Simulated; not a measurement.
## SnSe (Pnma): band gap by G0W0 on PBE

How far does one-shot GW move the PBE gap of SnSe (Pnma)?

Calculated with an electronic-structure code; PBE, then G0W0 on it, plane waves, PAW.

**What was measured.**

- Gap 1.07 eV: lowest direct transition E1, y-polarised, valley on Gamma-Y (PR value); photoreflectance, Aspnes fit; 20 K; bulk crystal (exfoliated Bridgman single crystal) (“Linear dichroism of the optical properties of SnS and SnSe van der Waals crystals”, 2024, arxiv:2409.17412).

- Gap 0.99 eV: fundamental indirect gap E0 (VBM on Gamma-X to CBM on Gamma-Y); x-polarised optical absorption, Tauc plot; 20 K; bulk crystal (exfoliated Bridgman single crystal, intrinsic p-type) (“Linear dichroism of the optical properties of SnS and SnSe van der Waals crystals”, 2024, arxiv:2409.17412).

- Gap 0.89 eV: fundamental indirect gap at room temperature; optical absorption; 300 K; bulk crystal (exfoliated Bridgman single crystal) (“Linear dichroism of the optical properties of SnS and SnSe van der Waals crystals”, 2024, arxiv:2409.17412).

- Gap 0.86 eV: band gap at room temperature, lower end of reported range; earlier reports; 300 K; bulk crystal (quoted in “Direct observation of double valence-band extrema and anisotropic effective masses of the thermoelectric material SnSe”, 2017, arxiv:1712.09198).

- Gap 0.923 eV: experimental band gap quoted from earlier work; bulk crystal (literature SnSe) (quoted in “Giant Seebeck effect in Ge-doped SnSe”, 2016, pmc:4890000).

This is a selection; 1 further report is not listed.

### Step 1. The starting structure

Symmetry: Pnma, No. 62, orthorhombic system. The conventional cell has a = 11.502 Å, b = 4.154 Å, c = 4.444 Å, α = 90.00°, β = 90.00°, γ = 90.00°. Nearest to Sn lie 3 Se at 2.71 to 2.72 Å. Se has 3 Sn at 2.71 to 2.72 Å nearest. Farther neighbours and most contacts between anions are not listed.

The start is a cell given as: measured lattice (from a paper), with positions from the Materials Project. The default PAW set here is soft_2. Its files were made with PBE.

### Step 2. Relaxing the structure

The structure is relaxed first.

This step: DFT, PBE, plane waves, PAW.

Input file input.yaml:

```yaml
crystal:
  lattice:
    - [11.5022, 0.0, 0.0]
    - [0.0, 4.154, 0.0]
    - [0.0, 0.0, 4.4445]
  atoms:
    - { symbol: Sn, position: [0.61878685, 0.75, 0.3765543] }
    - { symbol: Sn, position: [0.88121315, 0.25, 0.8765543] }
    - { symbol: Sn, position: [0.38121315, 0.25, 0.6234457] }
    - { symbol: Sn, position: [0.11878685, 0.75, 0.1234457] }
    - { symbol: Se, position: [0.14855303, 0.25, 0.5091818] }
    - { symbol: Se, position: [0.64855303, 0.25, 0.9908182] }
    - { symbol: Se, position: [0.35144697, 0.75, 0.0091818] }
    - { symbol: Se, position: [0.85144697, 0.75, 0.4908182] }
kpoints:
  mp_grid: { grid: [2, 6, 4] }
hamiltonian:
  xc: pbe
scf:
  occupations: { method: fermi_dirac, width: 0.02 }
relax:
  f_tol: 0.02
  max_steps: 60
```

Launch:

```
dft run input.yaml --threads 3 --pin off --max-ram 92160MiB --backend cuda --events-out ev --progress --plain --runs-dir out --devices 1 --max-vram 13GiB
```

Numbers of over 12 decimals in the logs are rounded to 6 here.

What it wrote:

```text
GPUs: using 1 of 1 available (devices: 1).
Engine: dft, x86_64-unknown-linux-gnu
Pseudopotentials: kind: paw
Pseudopotential: Sn, paw, valence charge 14, recommended cutoff 420 eV (normal), Sn.paw
Pseudopotential: Se, paw, valence charge 16, recommended cutoff 420 eV (normal), Se.paw
Functional definition: PBE
  parameter kappa = 0.804
  parameter beta = 0.066725
  exchange = pbe_x(kappa = kappa, mu = beta*pi^2/3)
  correlation = pbe_c(beta = beta)
device memory: the entry about to start is reckoned to put 3.9 GiB on a device that reports 58.1 GiB free (of which the cap on the GPU budget leaves the run 13.0 GiB)
GPU FFT provider: cuFFT
GPU libraries: cuBLAS 13.8.2, cuFFT 12.4.0, cuSOLVER 12.3.4
Crystal: 8 atoms, lattice volume = 212.359 Å³
Basis set: ecut = 420 eV, 4145 PW (Γ), exchange–correlation on 160×60×60 points (8 copies of the dense FFT grid, shifted against one another)
Bands: 72, of which v1, the nominal top of the filled ones, is band 60 counted from 1 (59 counted from 0)
Symmetry: 8 space group operations
Space group: Pnma (ITA 62), of the structure as read, at distance tolerance 6.0e-5 Å
k-points: 24 of 48
Non-local potential: Sn, projectors of the file, l = 0: 2, l = 1: 2, l = 2: 2, l = 3: 2
Non-local potential: Se, projectors of the file, l = 0: 2, l = 1: 2, l = 2: 3, l = 3: 1
PAW form: soft (Blöchl's): semilocal exchange-correlation on the pseudo side does not see the compensation charge
PAW one-centre angular grid: Sn, 590 points (default); XC on 64 Gauss nodes
PAW one-centre angular grid: Se, 590 points (default); XC on 64 Gauss nodes
Initial density: superposition of atomic densities (neutral atoms: chi_scale 0, normalization atom), corrected by the library's trained network
Initial wavefunctions: pseudopotential atomic-orbital guess
GPU buffer pool allocated for 72000 grid points (all kernels)
GPU transforms: local potential and band sums: pruned to the plane-wave sphere, on 80×27×30
Functional: x = pbe(κ = 0.804, μ = 0.219515), c = pbe(β = 0.066725)
SCF iter   1: F=—  HF=-45976.384205 eV  |F-HF|=—  |Δ(HF+E_count)|=         —  Δρ=1.45e-3  dr2=6.49e-3  ethr=1.77e-3  ⟨swp⟩=6.6  Hψ=6564  notcnv=0  defer=6
preconditioner: auto → Resta (q_TF=auto, 2.481 Å⁻¹)  ε∞=2.8  [insulator: Δε(μ)=1.009 eV  Ē_g=16.854 eV  σ=0.020 eV  W_gap=1.00  n_scr=56 (ndim 8)  ℏωp=22.8 eV  f_vac=0.001  D(μ)=0.00/eV (n_scr^D=0)  ε∞_Penn≈2.8]
SCF iter   2: F=—  HF=-45976.382139 eV  |F-HF|=—  |Δ(HF+E_count)|=   2.07e-3  Δρ=7.06e-4  dr2=1.06e-3  ethr=5.41e-6  ⟨swp⟩=2.1  Hψ=3518  notcnv=0  defer=137
SCF iter   3: F=—  HF=-45976.382374 eV  |F-HF|=—  |Δ(HF+E_count)|=   2.35e-4  Δρ=2.61e-4  dr2=1.20e-4  ethr=8.87e-7  ⟨swp⟩=2.2  Hψ=2688  notcnv=0  defer=137
SCF iter   4: F=—  HF=-45976.382425 eV  |F-HF|=—  |Δ(HF+E_count)|=   5.08e-5  Δρ=9.53e-5  dr2=1.72e-5  ethr=1.00e-7  ⟨swp⟩=2.0  Hψ=3030  notcnv=0  defer=137
iter 5 did not close the SCF: its close was put off for the readings that it lacked (scf_convergence_deferred on its scf_iter line)
SCF iter   5: F=-45976.382434 eV  HF=-45976.382434 eV  |F-HF|=3.56e-7  |Δ(HF+E_count)|=   9.27e-6  Δρ=1.89e-5  dr2=7.53e-7  ethr=1.44e-8  ⟨swp⟩=2.0  Hψ=2551  notcnv=0  defer=137
SCF iter   6: F=-45976.382434 eV  HF=-45976.382434 eV  |F-HF|=1.14e-7  |Δ(HF+E_count)|=   2.52e-8  Δρ=7.83e-6  dr2=1.02e-7  ethr=6.28e-10  ⟨swp⟩=2.0  Hψ=5806  notcnv=0
SCF 1 converged in 6 iterations: F = -45976.382434 eV  dr2 = 1.02e-7
  greatest PAW one-centre occupation: 1.000 electrons in one spin orbital (limit 2), on the Se atom at site 7 (counted from 0), in its partial waves of l = 2
relax step   1: F+E_penalty+E_count = -45976.38243430 eV  Δ(F+E_penalty+E_count) = +0.000e0 eV  max|allowed force component| = 5.363e-1 eV/Å  Δτ_max = 0.0000 Å  (6 SCF iters, dr2 threshold 1.00e-5 eV, accepted)
[...]
relax step   2: F+E_penalty+E_count = -45976.43548270 eV  Δ(F+E_penalty+E_count) = -5.305e-2 eV  max|allowed force component| = 5.107e-1 eV/Å  Δτ_max = 0.1921 Å  (6 SCF iters, dr2 threshold 1.80e-5 eV, accepted)
[...]
relax step   3: F+E_penalty+E_count = -45976.56582244 eV  Δ(F+E_penalty+E_count) = -1.303e-1 eV  max|allowed force component| = 1.315e-1 eV/Å  Δτ_max = 0.0968 Å  (6 SCF iters, dr2 threshold 1.63e-5 eV, accepted)
[...]
relax step   4: F+E_penalty+E_count = -45976.57315799 eV  Δ(F+E_penalty+E_count) = -7.336e-3 eV  max|allowed force component| = 5.218e-2 eV/Å  Δτ_max = 0.0409 Å  (6 SCF iters, dr2 threshold 1.15e-6 eV, accepted)
[...]
relax step   5: F+E_penalty+E_count = -45976.57496672 eV  Δ(F+E_penalty+E_count) = -1.809e-3 eV  max|allowed force component| = 1.038e-2 eV/Å  Δτ_max = 0.0176 Å  (6 SCF iters, accepted)
SCF converged after 6 iterations
Free energy (F): -45976.574967 eV
Harris-Foulkes:  -45976.574967 eV  (|F-HF|=1.38e-10)
Internal energy: -45976.574967 eV  (E = F + TS)
E sigma→0 (E₀):  -45976.574967 eV
Fermi energy:    9.262876 eV
--- Per-component energies (eV) ---
  E_band       = -1870.074989
  E_kinetic    = 1216.784842
  E_local      = -13186.814872  (includes V_loc(G=0)·N_el)
  E_nonlocal   = -2513.895734
  E_hartree    = 6960.747609
  E_xc         = -1950.352254
  E_vxc        = -779.836024  (∫ρ·V_xc dr)
  E_paw        = -24179.766713  (= ΣΔE_a)
  E_vpaw       = -527.807229  (= ΣTr[D̂ρ^β])
  E_aug_tail   = -0.002343  (compensation charges beyond the density's cutoff)
  E_ewald      = -12323.275502
  E_smearing   = -0.000000  (= −TS)
  E_closure    = -0.000000  (closes the sum)
  Σ components = -45976.574967   (vs F -45976.574967, Δ=0.00e0)
--- Forces (eV/Å), atoms counted from 1 ---
  atom   1  Sn     0.00367617     0.00000000     0.01037960
  atom   2  Sn    -0.00367617     0.00000000     0.01037960
  atom   3  Sn    -0.00367617    -0.00000000    -0.01037960
  atom   4  Sn     0.00367617    -0.00000000    -0.01037960
  atom   5  Se     0.00154479     0.00000000     0.00424921
  atom   6  Se     0.00154479    -0.00000000    -0.00424921
  atom   7  Se    -0.00154479     0.00000000     0.00424921
  atom   8  Se    -0.00154479    -0.00000000    -0.00424921
  max |Σ_I F_I| component: 3.47e-18 eV/Å
--- Relaxed structure (5 steps of the walk, 5 accepted, 0 SCFs on fresh bases) ---
  F+E_penalty+E_count = -45976.57496672 eV   max|allowed force component| = 1.038e-2 eV/Å
  atoms:
    - { symbol: Sn, position: [0.618091, 0.750000, 0.397535] }
    - { symbol: Sn, position: [0.881909, 0.250000, 0.897535] }
    - { symbol: Sn, position: [0.381909, 0.250000, 0.602465] }
    - { symbol: Sn, position: [0.118091, 0.750000, 0.102465] }
    - { symbol: Se, position: [0.143353, 0.250000, 0.523205] }
    - { symbol: Se, position: [0.643353, 0.250000, 0.976795] }
    - { symbol: Se, position: [0.356647, 0.750000, 0.023205] }
    - { symbol: Se, position: [0.856647, 0.750000, 0.476795] }
```

The job ended after 6.9 s (1 × NVIDIA H100 80GB HBM3 (shared by 6 runs) with 3 threads of AMD EPYC 7R13 (Zen 3), shared host; peak memory 1 GiB; 12 s of CPU time).

The steps of the relaxation:

| step | energy less that of the first step (eV) | largest force component (eV/Å) |
| --- | --- | --- |
| 1 | 0.0000 | 0.5363 |
| 2 | -0.0530 | 0.5107 |
| 3 | -0.1834 | 0.1315 |
| 4 | -0.1907 | 0.0522 |
| 5 | -0.1925 | 0.0104 |

Forces are held to the 8 operations that the run works with; a distortion that breaks them can't arise in this run.

The atoms that moved most (Å):

```csv
atom,dx,dy,dz,length
Sn3,0.008,0.000,-0.093,0.094
Sn1,-0.008,0.000,0.093,0.094
Sn4,-0.008,0.000,-0.093,0.094
Sn2,0.008,0.000,0.093,0.094
Se7,0.060,0.000,0.062,0.086
Se5,-0.060,0.000,0.062,0.086
Se6,-0.060,0.000,-0.062,0.086
Se8,0.060,0.000,-0.062,0.086
```

### Step 3. The PBE band structure

Levels along a band path and on the mesh show where this functional puts the band edges.

Input file input.yaml:

```yaml
crystal:
  lattice:
    - [11.5022, 0.0, 0.0]
    - [0.0, 4.154, 0.0]
    - [0.0, 0.0, 4.4445]
  atoms:
    - { symbol: Sn, position: [0.6180906623, 0.75, 0.397535038] }
    - { symbol: Sn, position: [0.8819093377, 0.25, 0.897535038] }
    - { symbol: Sn, position: [0.3819093377, 0.25, 0.602464962] }
    - { symbol: Sn, position: [0.1180906623, 0.75, 0.102464962] }
    - { symbol: Se, position: [0.1433532693, 0.25, 0.5232051378] }
    - { symbol: Se, position: [0.6433532693, 0.25, 0.9767948622] }
    - { symbol: Se, position: [0.3566467307, 0.75, 0.0232051378] }
    - { symbol: Se, position: [0.8566467307, 0.75, 0.4767948622] }
kpoints:
  mp_grid: { grid: [2, 6, 6] }
  band_path:
    path:
      - [[0.0, 0.0, 0.0], [0.5, 0.0, 0.0], [0.5, 0.5, 0.0], [0.0, 0.5, 0.0], [0.0, 0.0, 0.0], [0.0, 0.0, 0.5], [0.5, 0.0, 0.5], [0.5, 0.5, 0.5], [0.0, 0.5, 0.5], [0.0, 0.0, 0.5]]
      - [[0.5, 0.0, 0.0], [0.5, 0.0, 0.5]]
      - [[0.0, 0.5, 0.0], [0.0, 0.5, 0.5]]
      - [[0.5, 0.5, 0.0], [0.5, 0.5, 0.5]]
    npoints: 10
hamiltonian:
  xc: pbe
scf:
  occupations: { method: fermi_dirac, width: 0.02 }
  n_extra_bands: 6
output:
  eigenvalues: true
  forces: true
  stress: true
  write_density: true
  write_potential: true
  elf: true
  volumetric_format: npy
```

What it wrote:

```text
[...]
GPUs: using 1 of 1 available (devices: 1).
[...]
GPU FFT provider: cuFFT
GPU libraries: cuBLAS 13.8.2, cuFFT 12.4.0, cuSOLVER 12.3.4
Crystal: 8 atoms, lattice volume = 212.359 Å³
Basis set: ecut = 420 eV, 4145 PW (Γ), exchange–correlation on 160×60×60 points (8 copies of the dense FFT grid, shifted against one another)
Bands: 66, of which v1, the nominal top of the filled ones, is band 60 counted from 1 (59 counted from 0)
Symmetry: 8 space group operations
[...]
k-points: 32 of 72
[...]
GPU buffer pool allocated for 72000 grid points (all kernels)
[...]
SCF iter   1: F=—  HF=-45976.562002 eV  |F-HF|=—  |Δ(HF+E_count)|=         —  Δρ=1.32e-3  dr2=3.79e-3  ethr=1.77e-3  ⟨swp⟩=6.3  Hψ=8125  notcnv=0
[...]
SCF iter   7: F=-45976.560913 eV  HF=-45976.560913 eV  |F-HF|=1.38e-9  |Δ(HF+E_count)|=   1.37e-7  Δρ=1.79e-6  dr2=5.88e-9  ethr=8.33e-11  ⟨swp⟩=14.9  Hψ=20793  notcnv=0
SCF 1 converged in 7 iterations: F = -45976.560913 eV  dr2 = 5.88e-9
[...]
NSCF: frozen V_eff on 124 k-points
SCF converged after 7 iterations
Free energy (F): -45976.560913 eV
[...]
Internal energy: -45976.560913 eV  (E = F + TS)
E sigma→0 (E₀):  -45976.560913 eV
Entropy (-TS):   -0.000000 eV (-0.000 meV/atom)
Fermi energy:    9.361114 eV
[...]
--- Forces (eV/Å), atoms counted from 1 ---
  atom   1  Sn    -0.00982839     0.00000000     0.00324096
  atom   2  Sn     0.00982839     0.00000000     0.00324096
  atom   3  Sn     0.00982839    -0.00000000    -0.00324096
  atom   4  Sn    -0.00982839    -0.00000000    -0.00324096
  atom   5  Se    -0.01001058     0.00000000    -0.00663121
  atom   6  Se    -0.01001058    -0.00000000     0.00663121
  atom   7  Se     0.01001058     0.00000000    -0.00663121
  atom   8  Se     0.01001058    -0.00000000     0.00663121
  max |Σ_I F_I| component: 6.94e-18 eV/Å
--- Stress (GPa, compression-positive) ---
        2.294178      -0.000000      -0.000000
       -0.000000       2.135887      -0.000000
       -0.000000      -0.000000       1.835860
  P = ⅓ Tr σ = 2.0886 GPa (20.886 kbar)
--- Band table (eV; the first three rows and the last of 32) ---
  k-point 0: bands = [... 56 lower, 7.5417, 7.8776, 8.3574, 8.5674, 9.7444, 11.9964, 12.1859, 12.1984, ... 2 higher]
  k-point 1: bands = [... 56 lower, 7.6074, 8.0915, 8.3744, 8.5876, 9.8177, 11.1335, 11.8448, 12.0129, ... 2 higher]
  k-point 2: bands = [... 56 lower, 7.9005, 8.4320, 8.6082, 9.1332, 9.9954, 10.4219, 10.6585, 10.8320, ... 2 higher]
  k-point 31: bands = [... 56 lower, 7.5375, 7.5375, 7.5375, 7.5375, 11.5428, 11.5428, 11.5428, 11.5428, ... 2 higher]
```

Wall time 7.3 s (1 × NVIDIA H100 80GB HBM3 (shared by 6 runs) with 3 threads); peak memory 1.2 GiB; 11 s of CPU time.

The column dr2 measures how far the density is from self-consistency, as an energy; F and HF (Harris–Foulkes) agree once it is small.

This step gave:

- pressure: 2.089 GPa
- filled bands: 60
- gap: 0.4534 eV
- valence top at: k = (0.000, 0.000, 0.350)
- conduction bottom at: k = (0.000, 0.333, 0.000)
- least direct gap: 0.6544 eV

Over mesh and path the gap is 0.453 eV, from k = (0.000, 0.000, 0.350) to k = (0.000, 0.333, 0.000). The least direct gap found is 0.654 eV, at k = (0.000, 0.333, 0.000).

The electronic bands at the labelled points (eV, zero at the top of the highest nominally filled band):

```
    point  band 57  band 58  band 59  band 60  band 61  band 62  band 63  band 64
        Γ    -1.59    -1.26    -0.78    -0.57     0.61     2.86     3.05     3.06
  halfway    -1.83    -1.67    -0.71    -0.57     1.38     2.69     2.82     3.17
        X    -1.88    -1.88    -0.61    -0.61     2.54     2.54     2.69     2.69
  halfway    -1.61    -1.61    -0.53    -0.53     1.56     1.56     2.44     2.44
        S    -1.04    -1.04    -1.04    -1.04     1.36     1.36     1.36     1.36
  halfway    -1.10    -1.10    -0.89    -0.89     1.07     1.07     1.43     1.43
        Y    -1.03    -1.03    -0.80    -0.80     0.92     0.92     1.30     1.30
  halfway    -1.54    -0.86    -0.76    -0.36     0.96     1.04     2.28     2.39
        Γ    -1.59    -1.26    -0.78    -0.57     0.61     2.86     3.05     3.06
  halfway    -1.24    -1.14    -0.61    -0.33     0.92     1.35     2.15     2.21
        Z    -0.82    -0.82    -0.25    -0.25     1.22     1.22     1.57     1.57
  halfway    -0.61    -0.61    -0.22    -0.22     1.13     1.13     1.60     1.60
        U    -0.48    -0.48    -0.24    -0.24     1.17     1.17     1.62     1.62
  halfway    -1.85    -1.85    -1.21    -1.21     2.26     2.26     3.08     3.08
        R    -1.60    -1.60    -1.60    -1.60     2.41     2.41     2.41     2.41
  halfway    -2.06    -2.06    -1.44    -1.44     2.41     2.41     2.76     2.76
        T    -2.37    -2.37    -1.49    -1.49     2.58     2.58     3.00     3.00
  halfway    -1.53    -1.53    -0.96    -0.96     1.40     1.40     3.05     3.05
        Z    -0.82    -0.82    -0.25    -0.25     1.22     1.22     1.57     1.57
jump to X    -1.88    -1.88    -0.61    -0.61     2.54     2.54     2.69     2.69
  halfway    -1.30    -1.30    -0.65    -0.65     1.92     1.92     2.48     2.48
        U    -0.48    -0.48    -0.24    -0.24     1.17     1.17     1.62     1.62
jump to Y    -1.03    -1.03    -0.80    -0.80     0.92     0.92     1.30     1.30
  halfway    -2.02    -2.02    -0.99    -0.99     1.27     1.27     2.87     2.87
        T    -2.37    -2.37    -1.49    -1.49     2.58     2.58     3.00     3.00
jump to S    -1.04    -1.04    -1.04    -1.04     1.36     1.36     1.36     1.36
```

Electrostatic potential energy in the ac plane at fractional y = 0.250, with atoms of Sn and Se within 0.2 Å of it. With pseudopotentials it is smooth inside the atoms' cores, unlike the true potential.

Ten even steps from '_' (-10 eV) to '@' (18 eV), each cell a mean:
```
**##########%%%%%%####******######**....==--__::++--..@@@@%%..--
**##################++==--==++######--________==**--__@@@@%%..--
######**++++**####++::__..__::++####**==::::++****==__::++::__==
####++..____::++**--__##@@**__--########****######**==......==**
##**::__--::__--++::..@@@@@@::--**############%%####**++++****##
##**....====__::++--__**%%**..==############%%%%%%##############
##**::__::::__--**++::__....::++############%%%%%%%%%%####%%%%%%
%%##++..____::**####++==--==**################%%%%%%%%####%%%%%%
%%####**++++**##########**######%%######****####%%############%%
##############%%%%%%########%%%%%%##**==::::++######****++****##
############%%%%%%%%%%%%%%%%%%%%%%##--________==****==..__..==**
############%%%%%%%%##########%%##**....==--__::**==__--**--__++
```
Columns run along a (11.5 Å; values clipped at the 3rd and 97th percentile), rows up along c (4.4 Å). Atoms in or near the plane, at fractional coordinates: Sn at (0.88, 0.90), Sn at (0.38, 0.60), Se at (0.14, 0.52), Se at (0.64, 0.98).

Valence density in the ac plane at fractional y = 0.250, with atoms of Sn and Se within 0.2 Å of it. It is the smooth field of the valence electrons, not physical close to the nuclei.

Ten steps, logarithmic in the rise over the least value, from '_' (0 e/Å³) to '@' (29 e/Å³), each cell a mean:
```
__________________________________..--**@@@@++::....==##%%##==..
______________________......______..::==**++--::....==##%%##==..
______........______..--==--::______..::::::....__..::==++==::..
____..::==--::......--**##**--..________....________..::::::..__
__..::++%%##==::....==##%%##==..________________________________
__..--**@@@@++::....--**##**--..________________________________
__..::++%%##==::....::--==--::..________________________________
____..::----::..______........__________________________________
______........__________________________....____________________
____________________________________..::::::....________..______
____________________________________::--++++--....__..::::::..__
__________________________________..--**@@@@++::....::++++++::..
```
Columns run along a (11.5 Å), rows up along c (4.4 Å). Atoms in or near the plane, at fractional coordinates: Sn at (0.88, 0.90), Sn at (0.38, 0.60), Se at (0.14, 0.52), Se at (0.64, 0.98).

(Continued in part 2 of 3.)

[Paths, hosts, dates, memory and timing lines, banners, echoed tables and standing remarks are left out of the program output.]

[Logs are printed without paths, hosts, clocks, repeated set-up lines and the standing remarks that a program may print on its own settings, such as how far it seeks lower states.]

[Runs of the session that timed out or met a known fault of the program may be left out.]

[Cells called generated may have been cut or substituted from an entry of the Crystallography Open Database or the Materials Project.]

[Hosts, paths, dates, database ids (printed as entryN), source tags and the programs' standing remarks are cut or masked in the printed files.]

[Where an RPA ε∞ is given, it is that of the G0W0 mesh and is not shown converged in it. Names of k-points follow the symmetry that the program found, which can be lower than the space group named. Band edges on a path are those of the sampled points; other points can move an edge, and change direct to indirect where valleys lie close.]

[Hybrid gaps are those of their k-mesh and are not shown converged in it.]
